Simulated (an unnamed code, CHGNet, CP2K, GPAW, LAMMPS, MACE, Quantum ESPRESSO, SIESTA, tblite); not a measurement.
**CP2K on glassy 67P2O5-33MgO (mol %) (80 atoms): settings against a plane-wave reference**

Aim: run glassy 67P2O5-33MgO (mol %) (80 atoms) in CP2K and see how near its forces come to a plane-wave reference.

Program: CP2K 2026.2. Level of theory: the method is named at each step. Results are calculated unless marked as measured.

### 1. The starting structure

The cell holds 80 atoms: 20 P, 5 Mg and 55 O. Cell: a = 10.514 Å, b = 10.514 Å, c = 10.514 Å, α = 90.0°, β = 90.0°, γ = 90.0°. 80 atoms (20 P, 5 Mg, 55 O) placed at random at 2.32 g/cm³, melted at 4000 K for 10 ps at fixed volume with the Morse and Coulomb pair potential with partial charges (Pedone, Malavasi, Menziani, Cormack and Segre, J. Phys. Chem. B 110, 11780 (2006)). Quenched from 4000 K to 300 K at 25 K/ps and fixed volume, held 5 ps.

The yardstick, on the same geometry:

* method: Kohn-Sham DFT, PBE, PAW, plane waves (unnamed code); cutoff 420 eV, Γ point, fermi-dirac smearing of 0.05 eV; PAW set soft_2
* r.m.s. force component: 1.485 eV/Å
* longest force: 6.704 eV/Å
* pressure: 1.683 GPa
* gap (highest filled to lowest empty level): 1.151 eV
* SCF cycles: 11
* time: 14 s on 4 threads of Arm Neoverse V2, shared host
* CPU time: 51 s

### 2. PBE, DZVP-MOLOPT-SR, 1200/50 Ry, OT DIIS

Method: Kohn-Sham DFT, PBE, GTH-PBE pseudopotentials, Gaussian and plane waves, DZVP-MOLOPT-SR-GTH, orbital transformation.

File input.inp:

```
&GLOBAL
  PROJECT cell
  RUN_TYPE ENERGY_FORCE
  PRINT_LEVEL LOW
&END GLOBAL
&FORCE_EVAL
  METHOD QS
  STRESS_TENSOR ANALYTICAL
  &DFT
    BASIS_SET_FILE_NAME BASIS_MOLOPT
    POTENTIAL_FILE_NAME GTH_POTENTIALS
    &MGRID
      CUTOFF 1200
      REL_CUTOFF 50
      NGRIDS 5
    &END MGRID
    &QS
      EPS_DEFAULT 1.0E-12
    &END QS
    &SCF
      SCF_GUESS ATOMIC
      EPS_SCF 1.0E-06
      MAX_SCF 30
      &OT
        MINIMIZER DIIS
        PRECONDITIONER FULL_ALL
        ENERGY_GAP 0.001
      &END OT
      &OUTER_SCF
        EPS_SCF 1.0E-06
        MAX_SCF 8
      &END OUTER_SCF
      &PRINT
        &RESTART OFF
        &END RESTART
      &END PRINT
    &END SCF
    &XC
      &XC_FUNCTIONAL PBE
      &END XC_FUNCTIONAL
    &END XC
    &PRINT
      &MULLIKEN ON
      &END MULLIKEN
      &HIRSHFELD ON
        SHAPE_FUNCTION DENSITY
      &END HIRSHFELD
      &MO_CUBES
        NHOMO 1
        NLUMO 4
        WRITE_CUBE F
      &END MO_CUBES
    &END PRINT
  &END DFT
  &SUBSYS
    &CELL
      A 10.51380 0.00000 0.00000
      B 0.00000 10.51380 0.00000
      C 0.00000 0.00000 10.51380
    &END CELL
    &COORD
      P 0.83259 0.79221 5.96322
      P 6.05658 4.80712 0.91302
      P 5.56317 3.67279 6.15604
      P 0.46092 5.77975 7.26230
      P 6.74965 3.06961 8.97900
      P 5.48105 10.43968 2.40251
      P 4.19185 7.20826 0.60097
      P 2.03947 3.84532 2.89908
      P 9.73021 3.95456 9.37253
      P 2.11212 10.40267 8.60123
      P 10.41255 8.97921 10.31425
      P 6.21134 0.91449 5.20738
      P 5.92558 6.47587 4.93549
      P 10.37218 3.58121 5.12001
      P 8.97889 5.56432 1.43398
      P 3.17874 6.66060 3.44832
      P 7.95716 8.42671 8.43385
      P 8.66873 9.66586 5.71131
      P 10.00767 0.85309 1.71848
      P 3.22490 5.65401 8.67935
      Mg 2.26352 2.81349 10.20375
      Mg 7.94633 8.11466 2.84030
      Mg 5.54929 10.35273 9.84744
      Mg 4.82678 8.82770 7.22077
      Mg 2.46612 0.71178 3.12775
      O 6.57533 9.02158 8.58410
      O 0.10924 7.17010 7.07379
      O 2.94176 2.68459 3.18757
      O 1.65540 0.51423 4.79934
      O 2.23965 7.61883 4.08903
      O 6.17444 3.53958 7.61840
      O 3.37093 4.26398 9.28715
      O 1.82814 3.91502 1.40244
      O 9.11504 8.83727 9.45432
      O 4.46447 6.45453 4.27964
      O 6.06057 0.68119 3.70874
      O 9.98306 9.90137 0.96695
      O 9.56262 0.70306 3.11293
      O 1.47677 0.41519 7.29595
      O 3.66437 7.08146 2.03137
      O 5.74779 0.63430 1.12182
      O 5.99655 7.70525 5.84893
      O 6.86593 6.60309 3.77487
      O 3.14678 9.33941 8.21107
      O 5.20233 0.15729 6.09716
      O 8.73087 7.05245 1.38561
      O 10.02344 10.43694 5.94040
      O 8.44290 9.03482 7.10743
      O 4.55973 8.57852 0.13699
      O 8.29675 3.41394 8.96901
      O 5.35121 6.16077 0.62294
      O 0.26915 2.92431 9.39408
      O 0.98188 1.01542 1.78514
      O 0.34170 2.27971 5.95386
      O 4.04340 10.20890 2.77259
      O 6.10368 2.41512 5.48169
[... 20 atom lines left out ...]
      O 0.37292 4.79976 6.00611
      O 6.30860 9.12829 2.36855
      O 9.21724 1.89995 1.00018
      O 9.66618 5.19298 2.70835
    &END COORD
    &KIND P
      BASIS_SET DZVP-MOLOPT-SR-GTH-q5
      POTENTIAL GTH-PBE-q5
    &END KIND
    &KIND Mg
      BASIS_SET DZVP-MOLOPT-SR-GTH-q10
      POTENTIAL GTH-PBE-q10
    &END KIND
    &KIND O
      BASIS_SET DZVP-MOLOPT-SR-GTH-q6
      POTENTIAL GTH-PBE-q6
    &END KIND
  &END SUBSYS
  &PRINT
    &FORCES ON
    &END FORCES
    &STRESS_TENSOR ON
    &END STRESS_TENSOR
  &END PRINT
&END FORCE_EVAL
```

On the command line:

```
> OMP_NUM_THREADS=1 cp2k.psmp -i input.inp > output.txt
```

Numbers of over 12 decimals in the logs are rounded to 6 here.

The log of the run:

```text
CP2K| version string:                                       CP2K version 2026.2
 CP2K| Input file name                                                 input.inp
 GLOBAL| Basis set file name                                        BASIS_MOLOPT
 GLOBAL| Potential file name                                      GTH_POTENTIALS
 GLOBAL| Run type                                                   ENERGY_FORCE
 GLOBAL| Total number of message passing processes                             1
 GLOBAL| Number of threads for this process                                    1
 TOTAL NUMBERS AND MAXIMUM NUMBERS
  Total number of            - Atomic kinds:                                   3
                             - Atoms:                                         80
                             - Shell sets:                                    80
                             - Shells:                                       400
                             - Primitive Cartesian functions:                390
                             - Cartesian basis functions:                   1095
                             - Spherical basis functions:                   1020
  Maximum angular momentum of- Orbital basis functions:                        2
                             - Local part of the GTH pseudopotential:          2
                             - Non-local part of the GTH pseudopotential:      2
 SCF PARAMETERS         Density guess:                                    ATOMIC
                        max_scf:                                              30
                        eps_scf:                                        1.00E-06
                        Outer loop SCF in use
                        eps_scf                                         1.00E-06
                        max_scf                                                8
 Extrapolation method: initial_guess
 Number of electrons:                                                        480
[... lines left out ...]
  Step     Update method      Convergence         Total energy    Change
[... lines left out ...]
  Total energy:                                             -1331.582116
[... lines left out ...]
                                         using   7 DIIS vectors
                                         safer DIIS on
  Preconditioner : FULL_ALL            : diagonalization, state selective
  Precond_solver : DEFAULT
  stepsize       :    0.15000000                  energy_gap     :    0.00100000
  eps_taylor     :   0.10000E-15                  max_taylor     :             4
  ----------------------------------- OT ---------------------------------------
  Step     Update method      Convergence         Total energy    Change
[...]
5 OT DIIS     0.15E+00    0.00000131     -1331.5832128088 -1.47E-07
     6 OT DIIS     0.15E+00    0.00000056     -1331.5832128226 -1.38E-08
  *** SCF run converged in     6 steps ***
  Electronic density on regular grids:       -480.0000000003       -0.0000000003
  Core density on regular grids:              479.9999999998       -0.0000000002
  Total charge density on r-space grids:       -0.0000000005
  Total charge density g-space grids:          -0.0000000005
  Overlap energy of the core charge distribution:               5.54835e-06
  Self energy of the core charge distribution:              -3343.692115
  Core Hamiltonian energy:                                    953.815122
  Hartree energy:                                            1333.240682
  Exchange-correlation energy:                               -274.946907
  Total energy:                                             -1331.583213
  outer SCF iter =    2 RMS gradient =   0.56E-06 energy =      -1331.5832128226
  outer SCF loop converged in   2 iterations or   36 steps
 !-----------------------------------------------------------------------------!
                     Mulliken Population Analysis
 #  Atom  Element  Kind  Atomic population                           Net charge
       1     P        1          4.218522                              0.781478
       2     P        1          4.335154                              0.664846
       3     P        1          4.263268                              0.736732
[...]
79     O        3          6.495697                             -0.495697
      80     O        3          6.400057                             -0.400057
 # Total charge                            480.000000                 -0.000000
 !-----------------------------------------------------------------------------!
 !-----------------------------------------------------------------------------!
                           Hirshfeld Charges
  #Atom  Element  Kind  Ref Charge     Population                    Net charge
      1       P      1       5.000          4.399                         0.601
      2       P      1       5.000          4.464                         0.536
      3       P      1       5.000          4.430                         0.570
[...]
79       O      3       6.000          6.433                        -0.433
     80       O      3       6.000          6.341                        -0.341
  Total Charge                                                           -0.000
 !-----------------------------------------------------------------------------!
  Eigenvalues of the occupied subspace spin            1
      -2.72866930     -2.72813978     -2.69425307     -2.65351670
      -2.64128526     -1.50630356     -1.50588212     -1.50437939
      -1.50294846     -1.50268165     -1.50230124     -1.47191986
[...]
0.07791902      0.10011024      0.11889942      0.14644501
 Fermi Energy [eV] :    3.984971
  Using OT eigensolver for additional unoccupied orbitals spin            1
  Lowest Eigenvalues of the unoccupied subspace spin            1
 OT| Eigensolver reached convergence in 283 iterations
       0.16811118      0.19873730      0.20974351      0.21470551
 HOMO - LUMO gap [eV] :    0.589566
 ENERGY| Total FORCE_EVAL ( QS ) energy [hartree]          -1331.583213
 FORCES| Atomic forces [hartree/bohr]
 FORCES|   Atom     x               y               z               |f|
 FORCES|      1 -3.50275516E-02  7.28210641E-03 -5.19503368E-02   6.30776976E-02
 FORCES|      2 -3.42721400E-02 -2.15578901E-02  6.46066099E-02   7.62452376E-02
 FORCES|      3 -1.25257727E-01  5.23219514E-02  3.02012027E-02   1.39065443E-01
[...]
FORCES|     79 -2.10411668E-03 -5.34902236E-03 -3.09400321E-02   3.14694286E-02
 FORCES|     80 -1.20863392E-02 -1.00392073E-02 -3.01938528E-02   3.40372447E-02
 FORCES| Sum     1.99391453E-03  2.25356236E-03  2.10139638E-02
 FORCES| Total atomic force                                       2.12283045E-02
 STRESS| Analytical stress tensor [bar]
 STRESS|                        x                   y                   z
 STRESS|      x        3.65463739750E+04   1.67227637701E+03   2.58019408230E+03
 STRESS|      y        1.67227637701E+03   1.78164439865E+04  -5.75360624072E+03
 STRESS|      z        2.58019408230E+03  -5.75360624072E+03   3.63944071212E+04
 STRESS| 1/3 Trace                                             3.02524083609E+04
```

Banners, paths, timers and routine set-up lines are dropped from the logs unmarked, and long logs keep their key lines alone; longer cuts are marked.

Numbers from this run, and their distance from the reference:

| Quantity | Value |
| --- | --- |
| r.m.s. force component | 1.594 eV/Å |
| r.m.s. difference of force components | 187.1 meV/Å |
| longest difference of force vectors | 913 meV/Å |
| force difference over r.m.s. force | 12.6 % |
| slope of forces against the reference's | 1.068 |
| correlation of force components | 0.9951 |
| gap (highest filled to lowest empty level) | 0.5896 eV |
| gap difference | -0.5617 eV |
| pressure | 3.025 GPa |
| pressure difference | 1.342 GPa |

Length of the force difference by element (eV/Å):

```csv
element,atoms,mean,most
Mg,5,0.76,0.91
O,55,0.16,0.35
P,20,0.40,0.71
```

Local excerpt of 10 atoms (numbers count through the whole input) about Mg21, one of the 5 Mg atoms; x, y, z are measured from there.

```csv
atom,x,y,z,distance (Å),bonds,Hirshfeld charge (e),Fx,Fy,Fz (eV/Å)
Mg21,0.00,0.00,0.00,0.00,4,0.64,-1.22,0.10,0.35
O66,0.43,-1.82,-0.79,2.03,2,-0.30,0.49,0.93,0.20
O32,1.11,1.45,-0.92,2.04,2,-0.35,-1.03,-0.66,0.03
O33,-0.44,1.10,1.71,2.08,2,-0.33,-0.85,0.46,0.05
O52,-1.99,0.11,-0.81,2.16,2,-0.29,0.61,-0.49,-0.17
O53,-1.28,-1.80,2.10,3.04,2,-0.38,4.58,0.62,-0.95
P10,-0.15,-2.92,-1.60,3.34,4,0.54,1.74,-2.69,2.53
P9,-3.05,1.14,-0.83,3.36,4,0.58,0.82,-0.27,2.20
P20,0.96,2.84,-1.52,3.36,4,0.48,4.47,-3.02,-0.98
P8,-0.22,1.03,3.21,3.38,4,0.53,0.92,-2.90,-3.20
```

Forces lie 13 % from the reference's.

The forces add up to 1.1 eV/Å instead of zero, usually a sign of too coarse a grid.

### 3. PBE, DZVP-MOLOPT-SR, 1200/50 Ry, TC2 filter 1e-05, SCF 1e-06

Method: Kohn-Sham DFT, PBE, GTH-PBE pseudopotentials, Gaussian and plane waves, DZVP-MOLOPT-SR-GTH, linear-scaling purification of the density matrix.

File input.inp:

```
&GLOBAL
  PROJECT cell
  RUN_TYPE ENERGY_FORCE
  PRINT_LEVEL LOW
&END GLOBAL
&FORCE_EVAL
  METHOD QS
  STRESS_TENSOR ANALYTICAL
  &DFT
    BASIS_SET_FILE_NAME BASIS_MOLOPT
    POTENTIAL_FILE_NAME GTH_POTENTIALS
    &MGRID
      CUTOFF 1200
      REL_CUTOFF 50
      NGRIDS 5
    &END MGRID
    &QS
      EPS_DEFAULT 1.0E-10
      LS_SCF T
    &END QS
    &LS_SCF
      PURIFICATION_METHOD TC2
      EPS_FILTER 1.0E-05
      EPS_SCF 1.0E-06
      MAX_SCF 60
      S_PRECONDITIONER ATOMIC
      MIXING_FRACTION 0.45
      REPORT_ALL_SPARSITIES F
    &END LS_SCF
    &XC
      &XC_FUNCTIONAL PBE
      &END XC_FUNCTIONAL
    &END XC
    &PRINT
      &MULLIKEN ON
      &END MULLIKEN
    &END PRINT
  &END DFT
  &SUBSYS
    &CELL
      A 10.51380 0.00000 0.00000
      B 0.00000 10.51380 0.00000
      C 0.00000 0.00000 10.51380
    &END CELL
    &TOPOLOGY
      COORD_FILE_NAME structure.xyz
      COORD_FILE_FORMAT XYZ
    &END TOPOLOGY
    &KIND P
      BASIS_SET DZVP-MOLOPT-SR-GTH-q5
      POTENTIAL GTH-PBE-q5
    &END KIND
    &KIND Mg
      BASIS_SET DZVP-MOLOPT-SR-GTH-q10
      POTENTIAL GTH-PBE-q10
    &END KIND
    &KIND O
      BASIS_SET DZVP-MOLOPT-SR-GTH-q6
      POTENTIAL GTH-PBE-q6
    &END KIND
  &END SUBSYS
  &PRINT
    &FORCES ON
    &END FORCES
    &STRESS_TENSOR ON
    &END STRESS_TENSOR
  &END PRINT
&END FORCE_EVAL
```

File structure.xyz:

```xyz
80

P 0.83259 0.79221 5.96322
P 6.05658 4.80712 0.91302
P 5.56317 3.67279 6.15604
P 0.46092 5.77975 7.26230
P 6.74965 3.06961 8.97900
P 5.48105 10.43968 2.40251
P 4.19185 7.20826 0.60097
P 2.03947 3.84532 2.89908
P 9.73021 3.95456 9.37253
P 2.11212 10.40267 8.60123
P 10.41255 8.97921 10.31425
P 6.21134 0.91449 5.20738
P 5.92558 6.47587 4.93549
P 10.37218 3.58121 5.12001
P 8.97889 5.56432 1.43398
P 3.17874 6.66060 3.44832
P 7.95716 8.42671 8.43385
P 8.66873 9.66586 5.71131
P 10.00767 0.85309 1.71848
P 3.22490 5.65401 8.67935
[... 56 atom lines left out ...]
O 0.37292 4.79976 6.00611
O 6.30860 9.12829 2.36855
O 9.21724 1.89995 1.00018
O 9.66618 5.19298 2.70835
```

The log of the run:

```text
CP2K| version string:                                       CP2K version 2026.2
 CP2K| Input file name                                                 input.inp
 GLOBAL| Basis set file name                                        BASIS_MOLOPT
 GLOBAL| Potential file name                                      GTH_POTENTIALS
 GLOBAL| Run type                                                   ENERGY_FORCE
 GLOBAL| Total number of message passing processes                             1
 GLOBAL| Number of threads for this process                                    1
[... lines left out ...]
 Re-scaling the density matrix to get the right number of electrons
[... lines left out ...]
 SCF run converged in    12 steps.
[... lines left out ...]
      80     O        3          6.390122                             -0.390122
 # Total charge                            479.999962                  0.000038
 !-----------------------------------------------------------------------------!
 ENERGY| Total FORCE_EVAL ( QS ) energy [hartree]          -1331.582820
 FORCES| Atomic forces [hartree/bohr]
 FORCES|   Atom     x               y               z               |f|
 FORCES|      1 -3.37484152E-02  6.07254710E-03 -5.33604659E-02   6.34284690E-02
 FORCES|      2 -3.62547066E-02 -2.31097965E-02  6.66010425E-02   7.92727273E-02
 FORCES|      3 -1.33361847E-01  5.15475820E-02  3.01667803E-02   1.46125187E-01
[...]
FORCES|     79 -2.56034228E-03 -4.74485839E-03 -3.14815545E-02   3.19399015E-02
 FORCES|     80 -1.29637953E-02 -9.44283639E-03 -3.19207309E-02   3.57233846E-02
 FORCES| Sum     1.99298257E-03  2.25343986E-03  2.10127635E-02
 FORCES| Total atomic force                                       2.12270158E-02
 STRESS| Analytical stress tensor [bar]
 STRESS|                        x                   y                   z
 STRESS|      x        3.74332943881E+04   1.65525425757E+03   3.04299149989E+03
 STRESS|      y        1.65525425757E+03   1.94349788491E+04  -5.78671796749E+03
 STRESS|      z        3.04299149989E+03  -5.78671796749E+03   3.77979124879E+04
 STRESS| 1/3 Trace                                             3.15553952417E+04
```

Numbers from this run, and their distance from the reference:

```yaml
r_m_s_force_component: 1.622 eV/Å
r_m_s_difference_of_force_components: 218.3 meV/Å
longest_difference_of_force_vectors: 902.7 meV/Å
force_difference_over_r_m_s_force: 14.7 %
slope_of_forces_against_the_reference_s: 1.086
correlation_of_force_components: 0.994
pressure: 3.155 GPa
pressure_difference: 1.472 GPa
energy_less_the_same_level_run_s: 0.1337 meV/atom
r_m_s_force_difference_from_the_same_level_run: 65.05 meV/Å
```

Against the first run (13 %), the force difference from the reference is 15 % (12 SCF steps against 36).

The forces add up to 1.1 eV/Å instead of zero, usually a sign of too coarse a grid.

(Continued in part 2 of 2.)

[Also dropped from logs without a mark: logging warnings of Python, and SIESTA's first energy breakdown and zero terms.]

[Logs are printed without paths, hosts, clocks, repeated set-up lines and the standing remarks that a program may print on its own settings, such as how far it seeks lower states.]

[Hosts, paths, dates, database ids (printed as entryN), source tags and the programs' standing remarks are cut or masked in the printed files.]

[This study's Quantum ESPRESSO runs used version 7.5.]
